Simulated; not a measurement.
# Bilayer H-MoWSe4: surface electronic structure, part 3 of 3

How far below the vacuum do the levels of bilayer H-MoWSe4 lie, and where along the normal do they sit?

DFT, r2SCAN, plane-wave PAW, default files, scalar-relativistic (the session's first sound run).

So far, ionisation potential, upper face (eV): step 3 (relaxing the atoms, r2SCAN) 5.26; step 4 (layer-resolved bands, DOS and potential, r2SCAN) 5.26; step 5 (with spin–orbit coupling, r2SCAN spin-orbit) 5.10.

**6. Maps in the surface zone (continued)**

A(k, E = -0.80 eV), top over kx and ky. Zero: valence-band maximum; centre [0, 0, 0]; axes [1, 0, 0], [0, 1, 0].

Ten even steps from '_' (0.21 eV⁻¹) to '@' (1.38 eV⁻¹):
```
....==@@**----++%%@@%%==..==%%@@%%++----**@@==....
--::++@@**..__..--**%%%%--%%%%**--..__..**@@++::--
==--++@@**..____..--++%%++%%++--..____..**@@++--==
==--++@@**..____..==**%%++%%**==..____..**@@++--==
::::==@@++::..::++%%@@**::**@@%%++::..::++@@==::::
....--@@**====%%@@%%++::..::++%%@@%%====**@@--....
....::##%%##@@@@**==--..__..--==**@@@@##%%##::....
--==++++**##**==------::::::------==**##**++++==--
##@@%%%%**::....::==**######**==::....::**%%%%@@##
@@**==**@@--..__::##@@######@@##::__..--@@**==**@@
==::::++@@++::..==%%**++==++**%%==..::++@@++::::==
____..++@@++----####++==--==++####----++@@++..____
______++@@++--==@@##==------==##@@==--++@@++______
____..++@@++----####++==--==++####----++@@++..____
==::::++@@++::..==%%**++==++**%%==..::++@@++::::==
@@**==**@@--..__::##@@######@@##::__..--@@**==**@@
##@@%%%%**::....::==**######**==::....::**%%%%@@##
--==++++**##**==------::::::------==**##**++++==--
....::##%%##@@@@**==--..__..--==**@@@@##%%##::....
....--@@**====%%@@%%++::..::++%%@@%%====**@@--....
::::==@@++::..::++%%@@**::**@@%%++::..::++@@==::::
==--++@@**..____..==**%%++%%**==..____..**@@++--==
==--++@@**..____..--++%%++%%++--..____..**@@++--==
--::++@@**..__..--**%%%%--%%%%**--..__..**@@++::--
....==@@**----++%%@@%%==..==%%@@%%++----**@@==....
```
Columns: kx (Å⁻¹) from -1.35 to 1.35; rows upwards: ky (Å⁻¹) from -1.35 to 1.35.

Levels are drawn here with a half width of 0.2 eV, so heights of A(k,E) don't compare between steps with other widths.

In the map at -0.30 eV the intensity peaks 1.24 Å⁻¹ from the map's centre (the map runs past the first zone), and 21 % of the points pass 30 % of that peak; the grid step of 0.11 Å⁻¹ is coarse against sharp contours.

**7. Spin texture**

This step: DFT, r2SCAN, plane-wave PAW, default files, with spin-orbit coupling.

With spinors each state has a spin direction, which spin-resolved photoemission measures; a small grid round the zone centre shows its winding.

Input file input.yaml:

```yaml
crystal:
  lattice:
    - [3.3002842317, 0.0, 0.0]
    - [-1.6501421159, 2.8581299844, 0.0]
    - [0.0, 0.0, 25.4700692292]
  atoms:
    - { symbol: Se, position: [0.3333333333, 0.6666666667, 0.6936654919] }
    - { symbol: Mo, position: [0.0, 0.0, 0.6285718029] }
    - { symbol: Se, position: [0.3333333333, 0.6666666667, 0.5634660142] }
    - { symbol: Se, position: [0.0, 0.0, 0.4371312478] }
    - { symbol: W, position: [0.3333333333, 0.6666666667, 0.3717742088] }
    - { symbol: Se, position: [0.0, 0.0, 0.3064328604] }
kpoints:
  mp_grid: { grid: [12, 12, 1] }
  band_path:
    path:
      - [-0.2101026, -0.0769029, 0.0]
      - [-0.157577, -0.1031657, 0.0]
      - [-0.1050513, -0.1294286, 0.0]
      - [-0.0525257, -0.1556914, 0.0]
      - [0.0, -0.1819542, 0.0]
      - [0.0525257, -0.208217, 0.0]
      # [... 73 more points ...]
      - [0.157577, 0.1031657, 0.0]
      - [0.2101026, 0.0769029, 0.0]
    npoints: 1
scf:
  occupations: { method: fermi_dirac, width: 0.02 }
  n_extra_bands: 16
hamiltonian:
  xc: r2scan
  pseudopotentials: { kind: paw_fr }
output:
  forces: true
  write_potential: true
  volumetric_format: []
  fatbands: true
efield:
  axis: 3
  dipole_correction: true
magnetization:
  noncollinear: true
  spin_orbit: true
```

On the command line:

```console
> dft run input.yaml --threads 4 --pin off --max-ram 12288MiB --backend cpu --events-out ev --progress --plain --runs-dir out
```

Wall time 5.6 min (4 threads of Arm Neoverse V2, shared host); peak memory 3.9 GiB; 22 min of CPU time.

This step gave:

```yaml
free_energy: -37238.2981 eV
fermi_energy: 4.359 eV
gap_on_the_k_mesh: 1.129 eV
ionisation_potential_upper_face: 5.104 eV
upper_vacuum_level_less_the_lowest_empty_level_kohn_sham_affinity: 3.975 eV
ionisation_potential_lower_face: 5.065 eV
```

Band 90 along the map's middle row and column:

```csv
kx (1/Å),ky (1/Å),E (eV),<σx>,<σy>,<σz>
0.00,-0.40,-0.95,0.98,0.00,0.00
0.00,-0.30,-0.82,0.98,0.00,0.00
0.00,-0.20,-0.76,0.98,0.00,0.00
0.00,-0.10,-0.74,0.97,0.00,0.00
-0.40,0.00,-0.92,0.00,-0.96,0.24
-0.30,0.00,-0.81,0.00,-0.97,0.16
-0.20,0.00,-0.76,0.00,-0.97,0.11
-0.10,0.00,-0.74,0.00,-0.97,0.03
0.00,0.00,-0.74,-0.66,0.59,0.38
0.10,0.00,-0.74,0.00,0.97,-0.03
0.20,0.00,-0.76,0.00,0.97,-0.11
0.30,0.00,-0.81,0.00,0.97,-0.16
0.40,0.00,-0.92,0.00,0.96,-0.24
0.00,0.10,-0.74,-0.97,0.00,0.00
0.00,0.20,-0.76,-0.98,0.00,0.00
0.00,0.30,-0.82,-0.98,0.00,0.00
0.00,0.40,-0.95,-0.98,0.00,0.00
```

Over the map, band 90 has a mean tangential spin of +0.85, a mean radial spin of +0.00 and a mean |σz| of 0.26, a Rashba-like winding. Bands are counted by energy, so a crossing mixes characters, and in degenerate pairs only the sum is defined.

**8. Outcome**

* ionisation potential: 5.26 eV
* electron affinity (Kohn–Sham): 3.97 eV

What this shows: The valence top of bilayer H-MoWSe4 lies 5.26 eV below the vacuum and the lowest empty level 3.97 eV without spin–orbit coupling (5.10 and 3.97 eV with it). The gap on the path is indirect, from Γ to K; with spin–orbit coupling it is direct at K, 1.13 eV. At 21.2 eV the valence spectrum has its highest listed peaks within 10.8 eV at 1.0 eV (mixed, Mo 4d leading), 2.1 eV (Se 4p), 3.4 eV (Se 4p), 4.2 eV (Se 4p) and 5.4 eV (Se 4p). At 1486.7 eV the valence spectrum has its highest listed peaks within 13 eV at 1.0 eV (mixed, W 5d leading), 2.1 eV (Se 4p), 3.4 eV (Se 4p), 4.2 eV (Se 4p) and 5.4 eV (Se 4p). The shell named is the one with most of the intensity, cross sections included, not always the one with most states there. In the main run, from 1486.7 eV towards hard X-rays the Se 4s share grows by 22 points, as its cross section falls more slowly with photon energy than those of the shells it gains on. With spin-orbit coupling on, the ionisation potential moves from 5.26 to 5.10 eV. The structure comes from a computed Materials Project entry, not from a measurement. The affinity uses the Kohn–Sham gap, which is too small, so the true affinity is lower and the true ionisation potential usually higher.

[Logs are printed without paths, hosts, clocks, repeated set-up lines and the standing remarks that a program may print on its own settings, such as how far it seeks lower states.]

[Hosts, paths, dates, database ids (printed as entryN), source tags and the programs' standing remarks are cut or masked in the printed files.]

[Maps of the electrostatic potential energy from the program leave out the sawtooth potential of an applied field or a dipole correction, so their vacuum need not be flat; work functions include it.]
